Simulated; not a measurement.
## Band gap of Ta3SBr7 (layers cut from the bulk crystal) from density functionals to GW

Which level of theory is worth its cost for the gap of Ta3SBr7 (layers cut from the bulk crystal)?

Program: an electronic-structure code. Level of theory: density functionals, hybrids and G0W0, plane waves, PAW. Results are calculated unless marked as measured.

Report form: the programs' logs are mostly left out.

**1. The structure**

The cell holds 11 atoms: 1 S, 7 Br and 3 Ta. Cell: a = 6.968 Å, b = 6.968 Å, c = 30.100 Å, α = 90.0°, β = 90.0°, γ = 120.0°. It derives from Ta3SBr7. Vacuum lies along c.

The structure was relaxed with PBEsol-D3(BJ). The runs that relaxed it are not among those shown. Spin-orbit coupling is left out unless a step names it. The default PAW set here is soft_2. Its files were made with PBE. The Coulomb interaction is cut off across the vacuum.

**2. PBEsol on the 3×3×1 mesh**

Levels along a band path, at the cheap level, show where the edges lie and whether the meshes to come will hold them.

This step: DFT, PBEsol, plane waves, PAW.

Contents of input.yaml:

```yaml
crystal:
  lattice:
    - [6.9677561323, 0.0006758079, 0.0]
    - [-3.4844726573, 6.0339105293, 0.0]
    - [0.0, 0.0, 30.1]
  atoms:
    - { symbol: S, position: [0.3556310482, 0.6443689518, 0.4427540215] }
    - { symbol: Br, position: [0.3621912545, 0.1476464251, 0.453756065] }
    - { symbol: Br, position: [0.8523535749, 0.6378087455, 0.453756065] }
    - { symbol: Br, position: [0.8523606638, 0.1476393362, 0.4537533043] }
    - { symbol: Ta, position: [0.2198581253, 0.7801418747, 0.5004988422] }
    - { symbol: Ta, position: [0.627176084, 0.7801413675, 0.500498784] }
    - { symbol: Ta, position: [0.2198586325, 0.372823916, 0.500498784] }
    - { symbol: Br, position: [0.02229874, 0.97770126, 0.5464805061] }
    - { symbol: Br, position: [0.0156077695, 0.4743577109, 0.557244371] }
    - { symbol: Br, position: [0.5256422891, 0.9843922305, 0.557244371] }
    - { symbol: Br, position: [0.5256387583, 0.4743612417, 0.5572459785] }
  periodic: [true, true, false]
kpoints:
  mp_grid: { grid: [3, 3, 1] }
  band_path:
    path:
      - [0, 0, 0]
      - [0.5, 0, 0]
      - [0.3333333333333, 0.3333333333333, 0]
      - [0, 0, 0]
    npoints: 10
hamiltonian:
  xc: pbesol
scf:
  occupations: { method: fermi_dirac, width: 0.02 }
  n_extra_bands: 7
output:
  eigenvalues: true
  forces: true
  stress: true
  write_density: true
  write_potential: true
  elf: true
  volumetric_format: npy
```

Run with:

```sh
$ dft run input.yaml --threads 8 --pin off --max-ram 17510MiB --backend cpu --events-out ev --progress --plain --runs-dir out
```

Elapsed: 16 s, on 8 threads of Arm Neoverse V2, shared host; peak memory 3.9 GiB.

This step gave:

```
filled bands                    : 47
gap                             : 0.8747 eV
valence top at                  : M
conduction bottom at            : M
least direct gap                : 0.8747 eV
cell height                     : 30.1 Å
thickness between outer atoms   : 3.446 Å
ionisation potential (top face) : 4.623 eV
electron affinity (top face)    : 3.748 eV
```

The gap is direct, at (0.500, 0.000, 0.000).

**3. PBEsol+SOC on the 3×3×1 mesh**

The many-body steps leave out spin-orbit coupling, so its effect is taken from a two-component run, with twice the bands.

This step: DFT, PBEsol with spin-orbit coupling, plane waves, PAW.

Edit input.yaml of step 2 so:

```diff
@@ -21,8 +21,4 @@
   band_path:
-    path:
-      - [0, 0, 0]
-      - [0.5, 0, 0]
-      - [0.3333333333333, 0.3333333333333, 0]
-      - [0, 0, 0]
-    npoints: 10
+    path: [[0.0, 0.0, 0.0], [0.5, 0.0, 0.0], [0.3333333333, 0.3333333333, 0.0]]
+    npoints: 1
 hamiltonian:
@@ -31,3 +27,6 @@
   occupations: { method: fermi_dirac, width: 0.02 }
-  n_extra_bands: 7
+  n_extra_bands: 14
+magnetization:
+  noncollinear: true
+  spin_orbit: true
 output:
@@ -36,5 +35 @@
   stress: true
-  write_density: true
-  write_potential: true
-  elf: true
-  volumetric_format: npy
```

Elapsed: 52 s, on 8 threads; peak memory 6.3 GiB.

Numbers from this step:

```yaml
gap: 0.8825 eV
valence_top_at: M
conduction_bottom_at: M
least_direct_gap: 0.8825 eV
cell_height: 30.1 Å
thickness_between_outer_atoms: 3.446 Å
ionisation_potential_top_face: 4.615 eV
electron_affinity_top_face: 3.733 eV
```

The gap stands +0.01 eV against PBEsol.

**4. HSE06 on the 3×3×1 mesh**

HSE06 mixes in a quarter of exact exchange at short range. Exchange couples all pairs of k points, which makes a full band path dear, so levels are read on the mesh and at chosen points.

This step: DFT, HSE06, plane waves, PAW.

Edit input.yaml of step 3 so:

```diff
@@ -24,12 +24,11 @@
 hamiltonian:
-  xc: pbesol
+  xc: hse06
 scf:
-  occupations: { method: fermi_dirac, width: 0.02 }
-  n_extra_bands: 14
-magnetization:
-  noncollinear: true
-  spin_orbit: true
+  occupations: { method: fixed }
+  n_extra_bands: 7
 output:
   eigenvalues: true
-  forces: true
-  stress: true
+  write_density: true
+  write_potential: true
+  elf: true
+  volumetric_format: npy
```

It took 4.9 min on 8 threads; peak memory 16 GiB.

This step gave:

```
gap                             : 1.653 eV
valence top at                  : M
conduction bottom at            : M
least direct gap                : 1.653 eV
ionisation potential (top face) : 5.066 eV
electron affinity (top face)    : 3.413 eV
```

The gap stands +0.78 eV against PBEsol.

**5. G0W0@PBEsol, 3×3×1 mesh, 1016 empty bands, screening to 50 eV**

G0W0 replaces the xc potential by the self-energy, built once from these orbitals. Only a window of levels is corrected, while the sums run over the empty bands that the input names.

This step: G0W0 on PBEsol, plane waves, PAW.

Edit input.yaml of step 4 so:

```diff
@@ -20,15 +20,12 @@
   mp_grid: { grid: [3, 3, 1] }
-  band_path:
-    path: [[0.0, 0.0, 0.0], [0.5, 0.0, 0.0], [0.3333333333, 0.3333333333, 0.0]]
-    npoints: 1
 hamiltonian:
-  xc: hse06
+  xc: pbesol
 scf:
   occupations: { method: fixed }
-  n_extra_bands: 7
-output:
-  eigenvalues: true
-  write_density: true
-  write_potential: true
-  elf: true
-  volumetric_format: npy
+  convergence: { dr2_threshold: 1.0e-10 }
+gw:
+  n_empty_bands: 1016
+  ecut_chi: 50.0
+  qp_bands: [v3, c3]
+  qp_kpoints: band_edges
+  screening: { model: contour_deformation }
```

The job ended after 8.7 min (8 threads; peak memory 9 GiB; 68 min of CPU time).

This step gave:

| Item | Value |
| --- | --- |
| bands summed | 1063 |
| plane waves in the screening matrix | 989 |
| G0W0 gap on the mesh | 1.925 eV |
| k of the valence top | 0.3333, 0.3333, 0 |
| k of the conduction bottom | 0, 0.3333, 0 |
| starting gap on the mesh | 0.9465 eV |
| least direct G0W0 gap on the computed points | 1.981 eV |

The gap on the mesh goes from 0.95 eV to 1.93 eV, a correction of +0.98 eV. The program marks an edge row as in doubt. Between the two edge states, bare exchange in place of the xc potential would open the gap by 5.50 eV, and correlation takes back 4.52 eV. The start differs from the 0.87 eV found before because this mesh misses an edge.

**6. Gap and cost by level**

Times are wall times on 8 threads of Arm Neoverse V2, shared host, good to a factor of about two. G0W0 rows are gaps on the mesh, lowered by the amount that the mesh misses the start's edges, a rough step that assumes the same correction there, and left as they are where G0W0 moved an edge. Each GW time includes its own self-consistent start, and the row with a band path holds that path's cost.

```csv
level,mesh,"empty bands, cutoff",gap (eV),least direct gap (eV),time
PBEsol,3×3×1,-,0.87,0.87,16 s
PBEsol+SOC,3×3×1,-,0.88,0.88,52 s
HSE06,3×3×1,-,1.65,1.65,4.9 min
G0W0@PBEsol,3×3×1,"1016, 50 eV",1.85,-,8.7 min
```

**7. Summary of results**

```
PBEsol           : 0.87 eV
PBEsol+SOC       : 0.88 eV
HSE06            : 1.65 eV
G0W0@PBEsol      : 1.85 eV (1063 bands)
how G0W0 is read : gap on the mesh, lowered by the amount that the mesh misses the start's edges, a rough step that assumes the same correction there
known limits     : not at the basis limit; coarse mesh for a sheet; no spin-orbit coupling
```

What this shows: The lowest rung within 0.25 eV of G0W0@PBEsol is HSE06 (1.65 eV). Of the functionals, HSE06 lies nearest G0W0@PBEsol (−0.20 eV). Spin-orbit coupling changes the PBEsol gap by +0.008 eV; only rows marked SOC hold it. Bands and cutoff are finite, so the gap is not at the basis limit. The miss can reach some tenths of an eV and take either sign; the mesh is an error of its own. The mesh in the plane is coarse for a sheet; gap and any exciton binding can still move on denser ones. The program marks a band-edge row as in doubt, so the gap is less sure than its digits.

[Paths, hosts, dates, memory and timing lines, banners, echoed tables and standing remarks are left out of the program output.]

[Logs are printed without paths, hosts, clocks, repeated set-up lines and the standing remarks that a program may print on its own settings, such as how far it seeks lower states.]

[Runs of the session that timed out or met a known fault of the program may be left out.]

[Cells called generated may have been cut or substituted from an entry of the Crystallography Open Database or the Materials Project.]

[Hosts, paths, dates, database ids (printed as entryN), source tags and the programs' standing remarks are cut or masked in the printed files.]
